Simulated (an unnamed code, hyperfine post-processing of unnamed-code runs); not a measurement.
**VO2: paramagnetic NMR shifts**

How far does V shift the 17O resonances of VO2 at 330 K?

Program: the unnamed code. Level of theory: DFT, PBEsol+U, plane-wave PAW, default files (PAW set soft_2), collinear spin, scalar-relativistic. Results are calculated unless marked as measured.

In doubt: where a d or f shell is part filled, a hybrid can land on a higher state (unnamed code), so the values of those runs are not to be relied on.

**1. Starting point**

The structure is monoclinic, space group C2/m (No. 12). The conventional cell has a = 5.024 Å, b = 3.067 Å, c = 5.048 Å, α = 90.00°, β = 107.92°, γ = 90.00°. Nearest to V lie 6 O at 1.87 to 1.99 Å. Nearest to O lie 3 V at 1.87 to 1.99 Å. Farther neighbours and most contacts between anions are not listed.

The cell is a computed entry of the Materials Project; it need not be the form that is stable at ambient conditions. The run's cell holds 6 atoms, a multiple of the primitive cell, so that one ion can be reversed against another. The atoms were relaxed beforehand at this level of theory at fixed cell, with all moments parallel.

**2. All moments parallel**

The hyperfine field is read from the state with all V moments parallel, which stands for the saturated paramagnet. A Hubbard U holds the open shell closer to the ion than the plain functional does, which changes how much spin reaches the ligands.

Contents of input.yaml:

```yaml
crystal:
  lattice:
    - [-5.02415, 3.067194, 0.0]
    - [-2.512075, -1.533597, 0.0]
    - [-1.552908, 0.0, 4.803229]
  atoms:
    - { symbol: V, position: [0.0, 0.0, 0.0], spin: 1.0 }
    - { symbol: V, position: [0.5, 0.0, 0.0], spin: 1.0 }
    - { symbol: O, position: [0.3674017999, 0.7348039473, 0.8079442456] }
    - { symbol: O, position: [0.8674017999, 0.7348039473, 0.8079442456] }
    - { symbol: O, position: [0.1325982001, 0.2651960527, 0.1920557544] }
    - { symbol: O, position: [0.6325982001, 0.2651960527, 0.1920557544] }
magnetization:
  spin_polarized: true
kpoints:
  mp_grid: { grid: [5, 9, 5] }
scf:
  lower_state_search: "off"
  occupations: { method: fermi_dirac, width: 0.02 }
hamiltonian:
  xc: pbesol
  hubbard: [{ species: V, l: d, u_eff: 3.25 }]
output:
  efg:
    contact_densities: true
    quadrupole_moments_barn: { V: -0.052, O: -0.02558 }
  forces: false
  write_density: true
  write_potential: true
  elf: true
  volumetric_format: npy
```

Run with:

```bash
$ dft run input.yaml --threads 4 --pin off --max-ram 8192MiB --backend cpu --events-out ev --progress --plain --runs-dir out
```

Numbers of over 12 decimals in the logs are rounded to 6 here.

Output:

```text
[a pick of lines, long numbers rounded; other set-up, energy and force rows are left out]
Functional definition: PBEsol
Crystal: 6 atoms, lattice volume = 74.018 Å³
Basis set: ecut = 420 eV, 1443 PW (Γ)
Symmetry: 4 space group operations
Magnetic group: BNS 12.58 (UNI 65), of the structure as read, at distance tolerance 4.2e-5 Å
k-points: 113 of 225
Functional: x = pbesol(κ = 0.804, μ = 0.123457), c = pbesol(β = 0.046)
SCF iter   1: F=—  HF=-8010.851037 eV  |F-HF|=—  |Δ(HF+E_count)|=         —  Δρ=4.33e-2 (↑4.33e-2 ↓2.82e-2)  dr2=4.36e0  dr2_m=2.59e-1  M=2.000 μB ∫|m|=2.856 μB  β_m=1.00  ethr=3.10e-3  ⟨swp⟩=7.0  Hψ=28889  notcnv=0
preconditioner: auto → Kerker (q_TF=auto, 2.556 Å⁻¹)  [metal: Δε(μ)=0.000 eV  Ē_g=8.838 eV  σ=0.020 eV  W_gap=0.00  n_scr=18 (ndim 8)  ℏωp=25.2 eV  f_vac=0.109  D(μ)=7.85/eV (n_scr^D=104)]
SCF iter   2: F=—  HF=-8010.815001 eV  |F-HF|=—  |Δ(HF+E_count)|=   3.60e-2  Δρ=2.47e-2 (↑2.47e-2 ↓1.92e-2)  dr2=1.98e0  dr2_m=3.89e-2  M=2.000 μB ∫|m|=2.982 μB  β_m=1.00  ethr=3.10e-3  ⟨swp⟩=2.0  Hψ=10278  notcnv=0  defer=226
SCF iter   3: F=—  HF=-8010.868706 eV  |F-HF|=—  |Δ(HF+E_count)|=   5.37e-2  Δρ=1.70e-2 (↑1.70e-2 ↓1.25e-2)  dr2=1.04e0  dr2_m=1.36e-2  M=2.000 μB ∫|m|=2.988 μB  β_m=1.00  ethr=3.10e-3  ⟨swp⟩=2.1  Hψ=8460  notcnv=0  defer=226
SCF iter   4: F=—  HF=-8010.792770 eV  |F-HF|=—  |Δ(HF+E_count)|=   7.59e-2  Δρ=8.16e-3 (↑8.16e-3 ↓7.37e-3)  dr2=1.61e-1  dr2_m=4.64e-3  M=2.000 μB ∫|m|=2.950 μB  β_m=0.30  ethr=2.07e-3  ⟨swp⟩=2.2  Hψ=12249  notcnv=0  defer=282
SCF iter   5: F=—  HF=-8010.997315 eV  |F-HF|=—  |Δ(HF+E_count)|=   2.05e-1  Δρ=7.69e-3 (↑7.69e-3 ↓4.57e-3)  dr2=8.35e-2  dr2_m=1.11e-2  M=2.000 μB ∫|m|=2.876 μB  β_m=0.30  ethr=3.21e-4  ⟨swp⟩=2.0  Hψ=8642  notcnv=0  defer=286
SCF iter   6: F=—  HF=-8011.143711 eV  |F-HF|=—  |Δ(HF+E_count)|=   1.46e-1  Δρ=4.79e-3 (↑4.79e-3 ↓4.79e-3)  dr2=1.41e-2  dr2_m=1.01e-2  M=2.000 μB ∫|m|=2.833 μB  β_m=0.30  ethr=1.67e-4  ⟨swp⟩=2.0  Hψ=12034  notcnv=0  defer=430
SCF iter   7: F=—  HF=-8011.242554 eV  |F-HF|=—  |Δ(HF+E_count)|=   9.88e-2  Δρ=4.54e-3 (↑4.54e-3 ↓3.23e-3)  dr2=3.09e-3  dr2_m=9.60e-3  M=2.000 μB ∫|m|=2.776 μB  β_m=0.30  ethr=2.82e-5  ⟨swp⟩=2.5  Hψ=12224  notcnv=0  defer=438
SCF iter   8: F=—  HF=-8011.297668 eV  |F-HF|=—  |Δ(HF+E_count)|=   5.51e-2  Δρ=3.83e-3 (↑3.83e-3 ↓3.05e-3)  dr2=8.59e-4  dr2_m=7.76e-3  M=2.000 μB ∫|m|=2.733 μB  β_m=0.30  ethr=6.18e-6  ⟨swp⟩=2.0  Hψ=12401  notcnv=0  defer=438
SCF iter   9: F=—  HF=-8011.329109 eV  |F-HF|=—  |Δ(HF+E_count)|=   3.14e-2  Δρ=3.01e-3 (↑2.93e-3 ↓3.01e-3)  dr2=2.07e-4  dr2_m=5.86e-3  M=2.000 μB ∫|m|=2.699 μB  β_m=0.30  ethr=1.72e-6  ⟨swp⟩=2.0  Hψ=14398  notcnv=0  defer=458
SCF iter  10: F=—  HF=-8011.347016 eV  |F-HF|=—  |Δ(HF+E_count)|=   1.79e-2  Δρ=3.19e-3 (↑3.19e-3 ↓2.22e-3)  dr2=7.53e-4  dr2_m=4.93e-3  M=2.000 μB ∫|m|=2.662 μB  β_m=0.30  ethr=4.15e-7  ⟨swp⟩=2.0  Hψ=13562  notcnv=0  defer=462
[...]
SCF iter  16: F=—  HF=-8011.373060 eV  |F-HF|=—  |Δ(HF+E_count)|=   9.67e-4  Δρ=1.22e-3 (↑1.22e-3 ↓1.16e-3)  dr2=7.65e-6  dr2_m=9.63e-4  M=2.000 μB ∫|m|=2.541 μB  β_m=0.65  ethr=2.99e-7  ⟨swp⟩=1.7  Hψ=9274  notcnv=0  defer=462
SCF iter  17: F=—  HF=-8011.374814 eV  |F-HF|=—  |Δ(HF+E_count)|=   1.75e-3  Δρ=9.35e-4 (↑5.05e-4 ↓9.35e-4)  dr2=2.24e-4  dr2_m=3.15e-4  M=2.000 μB ∫|m|=2.507 μB  β_m=0.82  ethr=1.53e-8  ⟨swp⟩=3.2  Hψ=17026  notcnv=0  defer=462
SCF iter  18: F=—  HF=-8011.375420 eV  |F-HF|=—  |Δ(HF+E_count)|=   6.06e-4  Δρ=3.01e-4 (↑3.01e-4 ↓9.68e-5)  dr2=3.34e-5  dr2_m=2.05e-5  M=2.000 μB ∫|m|=2.467 μB  β_m=0.91  ethr=1.53e-8  ⟨swp⟩=3.1  Hψ=16349  notcnv=0  defer=464
SCF iter  19: F=—  HF=-8011.375494 eV  |F-HF|=—  |Δ(HF+E_count)|=   7.43e-5  Δρ=1.47e-4 (↑1.47e-4 ↓3.67e-5)  dr2=9.64e-6  dr2_m=3.49e-6  M=2.000 μB ∫|m|=2.463 μB  β_m=0.96  ethr=1.53e-8  ⟨swp⟩=2.2  Hψ=12540  notcnv=0  defer=472
SCF iter  20: F=—  HF=-8011.375534 eV  |F-HF|=—  |Δ(HF+E_count)|=   4.02e-5  Δρ=7.74e-5 (↑7.74e-5 ↓4.64e-5)  dr2=4.61e-6  dr2_m=1.20e-6  M=2.000 μB ∫|m|=2.462 μB  β_m=0.98  ethr=1.53e-8  ⟨swp⟩=2.0  Hψ=12406  notcnv=0  defer=472
SCF iter  21: F=—  HF=-8011.375550 eV  |F-HF|=—  |Δ(HF+E_count)|=   1.60e-5  Δρ=3.15e-5 (↑2.43e-5 ↓3.15e-5)  dr2=9.72e-7  dr2_m=1.61e-7  M=2.000 μB ∫|m|=2.463 μB  β_m=0.95  ethr=9.22e-9  ⟨swp⟩=2.0  Hψ=12466  notcnv=0  defer=476
SCF iter  22: F=-8011.375551 eV  HF=-8011.375551 eV  |F-HF|=1.74e-8  |Δ(HF+E_count)|=   7.38e-7  Δρ=8.79e-6 (↑8.79e-6 ↓4.19e-6)  dr2=7.03e-8  dr2_m=8.75e-9  M=2.000 μB ∫|m|=2.463 μB  β_m=0.97  ethr=2.00e-10  ⟨swp⟩=7.4  Hψ=26567  notcnv=0
iter 23 met the thresholds in force, and the SCF goes on: an eigenvalue changes by 0.30 meV, over its tolerance of 0.07 meV (output.eigenvalues, Limitations)
SCF iter  23: F=-8011.375551 eV  HF=-8011.375551 eV  |F-HF|=1.17e-8  |Δ(HF+E_count)|=   5.58e-8  Δρ=3.95e-6 (↑3.95e-6 ↓1.86e-6)  dr2=1.81e-8  dr2_m=1.54e-9  M=2.000 μB ∫|m|=2.463 μB  β_m=0.99  ethr=1.41e-10  ⟨swp⟩=1.0  Hψ=19179  notcnv=0
SCF iter  24: F=-8011.375551 eV  HF=-8011.375551 eV  |F-HF|=5.58e-10  |Δ(HF+E_count)|=   7.38e-9  Δρ=2.18e-6 (↑2.18e-6 ↓8.43e-7)  dr2=3.79e-9  dr2_m=6.51e-10  M=2.000 μB ∫|m|=2.463 μB  ethr=3.62e-11  ⟨swp⟩=1.0  Hψ=19221  notcnv=0
SCF 1 converged in 24 iterations: F = -8011.375551 eV  dr2 = 3.79e-9
SCF converged after 24 iterations
an eigenvalue changed by more than its tolerance at an iteration that met the thresholds in force, so the SCF went on 1 time: the last check found none over its tolerance
Magnetization: 2.0000 μB (26.0000 up, 24.0000 down)
Absolute magnetization: 2.4634 μB (∫|ρ↑−ρ↓|, with the PAW one-centre terms)
Per-site moments (μB) at R_I (Å): [(0.836173, 0.772812), (0.836173, 0.772812), (-0.052018, 0.772812), (-0.052018, 0.772812), (-0.052018, 0.772812), (-0.052018, 0.772812)]
Free energy (F): -8011.375551 eV
Fermi energy:    6.951316 eV
--- PAW observables at the nuclei: V_zz in 10²¹ V/m², potentials from the cell's mean, atoms counted from 1 ---
  atom   1  V  V_zz =    +3.388740   η = 0.0800   by run symmetry: allowed   C_q = -4.2608 MHz
            electrostatic potential = -2686.032800 V   contact ρ = 65845.323434 e/Å³   contact ρ_s (e/Å³): all electrons -0.630720, valence +1.259528
  atom   2  V  V_zz =    +3.388740   η = 0.0800   by run symmetry: allowed   C_q = -4.2608 MHz
            electrostatic potential = -2686.032800 V   contact ρ = 65845.323434 e/Å³   contact ρ_s (e/Å³): all electrons -0.630720, valence +1.259528
  atom   3  O  V_zz =    -1.626507   η = 0.9428   by run symmetry: allowed   C_q = +1.0060 MHz
            electrostatic potential = -621.195306 V   contact ρ = 2144.726299 e/Å³   contact ρ_s (e/Å³): all electrons -0.071818, valence -0.168045
  atom   4  O  V_zz =    -1.626507   η = 0.9428   by run symmetry: allowed   C_q = +1.0060 MHz
            electrostatic potential = -621.195306 V   contact ρ = 2144.726299 e/Å³   contact ρ_s (e/Å³): all electrons -0.071818, valence -0.168045
  atom   5  O  V_zz =    -1.626507   η = 0.9428   by run symmetry: allowed   C_q = +1.0060 MHz
            electrostatic potential = -621.195306 V   contact ρ = 2144.726299 e/Å³   contact ρ_s (e/Å³): all electrons -0.071818, valence -0.168045
  atom   6  O  V_zz =    -1.626507   η = 0.9428   by run symmetry: allowed   C_q = +1.0060 MHz
            electrostatic potential = -621.195306 V   contact ρ = 2144.726299 e/Å³   contact ρ_s (e/Å³): all electrons -0.071818, valence -0.168045
--- Band table (eV; the first three rows and the last of 226) ---
  k-point 0 ↑: bands = ["-58.9108", "-58.8737", "-33.1013", "-32.9645", "-32.7827", "-32.6068", "-32.5867", "-32.5836", "-12.2271", "-10.9409", "-10.4937", "-10.0354", "0.7726", "0.9950", "1.3512", "1.5381", "2.2425", "2.5795", "3.4525", "4.1498", "4.8520", "5.3138", "5.3686", "5.4442", "5.4652", "5.5935", "7.4125", "7.9888", "8.3380", "8.6276", "10.5099", "11.2168"]
  k-point 1 ↑: bands = ["-58.9108", "-58.8737", "-33.1013", "-32.9646", "-32.7826", "-32.6068", "-32.5868", "-32.5837", "-12.2039", "-10.9320", "-10.5014", "-10.0745", "0.7086", "1.1038", "1.4239", "1.5425", "2.2556", "2.4930", "3.6141", "4.1291", "4.9311", "5.1143", "5.3025", "5.3723", "5.4403", "5.6050", "7.4143", "7.9551", "8.3215", "8.6458", "10.5301", "11.2324"]
  k-point 2 ↑: bands = ["-58.9109", "-58.8737", "-33.1014", "-32.9647", "-32.7826", "-32.6068", "-32.5868", "-32.5838", "-12.1648", "-10.9169", "-10.5144", "-10.1389", "0.6117", "1.1990", "1.5496", "1.6810", "2.2805", "2.3827", "3.8495", "4.0951", "4.5613", "5.0543", "5.2830", "5.3543", "5.4310", "5.6011", "7.4171", "7.8910", "8.3003", "8.6624", "10.5692", "11.2581"]
  k-point 112 ↓: bands = ["-57.8078", "-57.8054", "-32.4595", "-32.4128", "-31.5416", "-31.4853", "-31.1950", "-31.1738", "-11.5260", "-11.4858", "-10.4327", "-10.3828", "1.5672", "1.7287", "1.9583", "2.2169", "2.4325", "2.5247", "3.3814", "3.6653", "4.2098", "4.2775", "5.5862", "5.5932", "8.8678", "8.8968", "9.1630", "9.3404", "10.3021", "10.4711", "10.8461", "11.1368"]
Occupation matrices written to <dir>
```

It took 21 s on 4 threads of Arm Neoverse V2, shared host; peak memory 0.73 GiB.

The cell holds 2.00 μB on 2 V, so S = 0.50. The contact field is B = (2μ₀/3) μB ρ_s, 7.769 T for 1 e/Å³, and A_iso = γB/(2πS) sums over all ions. The valence part leaves out the polarisation of the shells that the files keep in the core (H has none; for Li and Na most or all inner electrons count as valence):

| site | atom | atoms in cell | links to V | field (T) | valence part (T) | A_iso (MHz) |
| --- | --- | --- | --- | --- | --- | --- |
| O | 3 | 4 | bonded to 3 V at 1.87 to 1.99 Å | -0.558 | -1.31 | 6.44 |

Spin density in the ac plane at fractional y = 0.000, with atoms of V within 0.2 Å of it.

Values in e/Å³, 13 rows by 16 columns, each cell a mean:
```
1.0 0.6 0.1 0.0 0.0 0.0 0.0 0.3 1.0 0.6 0.1 0.0 0.0 0.0 0.0 0.3
0.3 0.4 0.1 0.0 0.0 0.0 0.0 0.0 0.3 0.4 0.1 0.0 0.0 0.0 0.0 0.0
0.0 0.1 0.0 0.0 0.0 0.0 0.0 0.0 0.0 0.1 0.0 0.0 0.0 0.0 0.0 0.0
0.0 0.0 0.0 0.0 0.0 0.0 0.0 0.0 0.0 0.0 0.0 0.0 0.0 0.0 0.0 0.0
0.0 0.0 0.0 0.0 0.0 0.0 0.0 0.0 0.0 0.0 0.0 0.0 0.0 0.0 0.0 0.0
0.0 0.0 0.0 0.0 0.0 0.0 0.0 0.0 0.0 0.0 0.0 0.0 0.0 0.0 0.0 0.0
0.0 0.0 0.0 0.0 0.0 0.0 0.0 0.0 0.0 0.0 0.0 0.0 0.0 0.0 0.0 0.0
0.0 0.0 0.0 0.0 0.0 0.0 0.0 0.0 0.0 0.0 0.0 0.0 0.0 0.0 0.0 0.0
0.0 0.0 0.0 0.0 0.0 0.0 0.0 0.0 0.0 0.0 0.0 0.0 0.0 0.0 0.0 0.0
0.0 0.0 0.0 0.0 0.0 0.0 0.0 0.0 0.0 0.0 0.0 0.0 0.0 0.0 0.0 0.0
0.1 0.0 0.0 0.0 0.0 0.0 0.1 0.2 0.1 0.0 0.0 0.0 0.0 0.0 0.1 0.2
0.3 0.0 0.0 0.0 0.0 0.0 0.3 0.7 0.3 0.0 0.0 0.0 0.0 0.0 0.3 0.7
1.2 0.3 0.0 0.0 0.0 0.0 0.1 0.9 1.2 0.3 0.0 0.0 0.0 0.0 0.1 0.9
```
Columns run along a (5.9 Å), rows up along c (5.0 Å). Atoms in or near the plane, at fractional coordinates: V at (0.00, 0.00), V at (0.50, 0.00).

**3. Reversing single moments**

Above the ordering point the moments are not free: their couplings set the Weiss constant, which scales every shift. Reversing one ion measures these couplings, and shows at once how much of each shift that ion sends.

input.yaml, the sections that differ from step 2:

```yaml
crystal:
  lattice:
    - [-5.02415, 3.067194, 0.0]
    - [-2.512075, -1.533597, 0.0]
    - [-1.552908, 0.0, 4.803229]
  atoms:
    - { symbol: V, position: [0.0, 0.0, 0.0], spin: -0.8 }
    - { symbol: V, position: [0.5, 0.0, 0.0], spin: 0.8 }
    - { symbol: O, position: [0.3674017999, 0.7348039473, 0.8079442456] }
    - { symbol: O, position: [0.8674017999, 0.7348039473, 0.8079442456] }
    - { symbol: O, position: [0.1325982001, 0.2651960527, 0.1920557544] }
    - { symbol: O, position: [0.6325982001, 0.2651960527, 0.1920557544] }
output:
  efg:
    contact_densities: true
    quadrupole_moments_barn: { V: -0.052, O: -0.02558 }
  forces: false
# magnetization, kpoints, scf, hamiltonian: as in step 2
```

Output:

```text
[a pick of lines, long numbers rounded; other set-up, energy and force rows are left out]
[...]
atom   1  V  V_zz =    +3.360690   η = 0.1823   by run symmetry: allowed   C_q = -4.2256 MHz
[...]
atom   2  V  V_zz =    +3.360690   η = 0.1823   by run symmetry: allowed   C_q = -4.2256 MHz
[...]
atom   3  O  V_zz =    -1.744788   η = 0.8614   by run symmetry: allowed   C_q = +1.0792 MHz
[...]
atom   4  O  V_zz =    -1.744788   η = 0.8614   by run symmetry: allowed   C_q = +1.0792 MHz
[...]
atom   5  O  V_zz =    -1.744788   η = 0.8614   by run symmetry: allowed   C_q = +1.0792 MHz
[...]
atom   6  O  V_zz =    -1.744788   η = 0.8614   by run symmetry: allowed   C_q = +1.0792 MHz
[...]
Occupation matrices written to <dir>
```

Wall time 10 s (4 threads); peak memory 0.69 GiB.

The parallel state has -8011.3756 eV at zero smearing. Each flip reverses one ion with all its periodic images. It gives an energy and, by half the change of the contact field, the share of that set of ions in each shift at 330 K (ppm; atoms of one site can get unlike shares):

| atom reversed | energy (eV) | change (meV) | O |
| --- | --- | --- | --- |
| V1 | -8011.3281 | 47.5 | -809 / -327 |

In mean-field theory Θ = ΔE (S + 1) / (6 S k_B): Θ = 275 K. Couplings between an ion and its own images are missing, and in this cell images lie no farther than 1.2 times the shortest distance between magnetic ions, so couplings that may matter are lost and this Θ is not relied on. Θ = 0 is used for the shifts.

**4. The ladder of functionals**

Spin transfer to the ligands hangs on how far the functional delocalises the open shell, so other levels show how much the fields depend on it.

Contact fields (T) with all moments parallel; times on 4 threads of Arm Neoverse V2, shared host. B3LYP ran on a 3×6×4 mesh, against 5×9×5 for the first row.

| level | moment (μB) | time | O |
| --- | --- | --- | --- |
| PBEsol +U V 3.25 eV | 2.00 | 21 s | -0.558 |
| PBEsol (gap closed) | 2.00 | 11 s | -0.214 |
| PBEsol +U V 4 eV | 2.00 | 21 s | -0.608 |
| B3LYP (in doubt) | 2.00 | 84 s | -0.0657 |

**5. From fields to shifts**

The shift is δ = B · g μB (S + 1) / (3 k_B (T − Θ)) with g = 2; at 330 K and Θ = 0 K one tesla gives 2035 ppm. The anisotropy is a sum over point dipoles on the V ions, scaled alike; on atoms bound to V, spin in their own p shell adds an anisotropy that this leaves out.

| site | nucleus | δ_iso (ppm) | reduced anisotropy (ppm) | asymmetry |
| --- | --- | --- | --- | --- |
| O | 17O | -1140 | -299 | 0.37 |

The reduced anisotropy is δ_zz − δ_iso, with zz the principal value farthest from δ_iso. The Weiss constant adds its own doubt: exchange couplings from semilocal functionals with a U can miss even their sign, and a Θ lower by 100 K would lower every shift by 23 %.

**6. Results**

```json
{
 "spin of V": "0.50",
 "Weiss constant, mean field (rough, not used)": "275 K",
 "17O contact shift at 330 K, Θ = 0 K": "-1140 ppm"
}
```

At 330 K the V moments shift 17O on O by -1140 ppm, scaled with a pure Curie law. No measured Weiss constant is at hand, and the one from single flips is too rough to scale with, so the shifts are given for a pure Curie law; the couplings found are strong, so their size is uncertain by a factor of two or more. The flip reverses only 2 of the 4 nearest couplings; if all are alike and farther ones are small, Θ would be near 551 K, too near or above this temperature for the scaling to hold. Over the levels shown that keep the moment and carry no mark, the field at O runs from -0.608 T (PBEsol +U V 4 eV) to -0.558 T (PBEsol +U V 3.25 eV). 2 further runs of this session (trial settings, or flips that did not finish) are not shown. All this holds only well above the ordering temperature and the strongest exchange, neither of which is computed. The orbital (chemical) shift and the pseudocontact shift from g anisotropy are not included. The moment is taken as spin only; V in this state can carry an orbital part, which tends to lower the real effective moment. For anions bound to the magnetic ion the point-dipole anisotropy lacks the spin in their own p orbitals, and their lines are broad and relax fast. On O total and valence fields differ by over a quarter of the total (by up to 1.3 times the total); that core part hangs on the functional and on the program's treatment of the cores, and where it exceeds the total neither size nor sign of the shift is settled. The dipole sum is for a spherical crystallite; bulk susceptibility, which broadens real lines, and quadrupolar couplings are left out.

[Logs are printed without paths, hosts, clocks, repeated set-up lines and the standing remarks that a program may print on its own settings, such as how far it seeks lower states.]

[Hosts, paths, dates, database ids (printed as entryN), source tags and the programs' standing remarks are cut or masked in the printed files.]
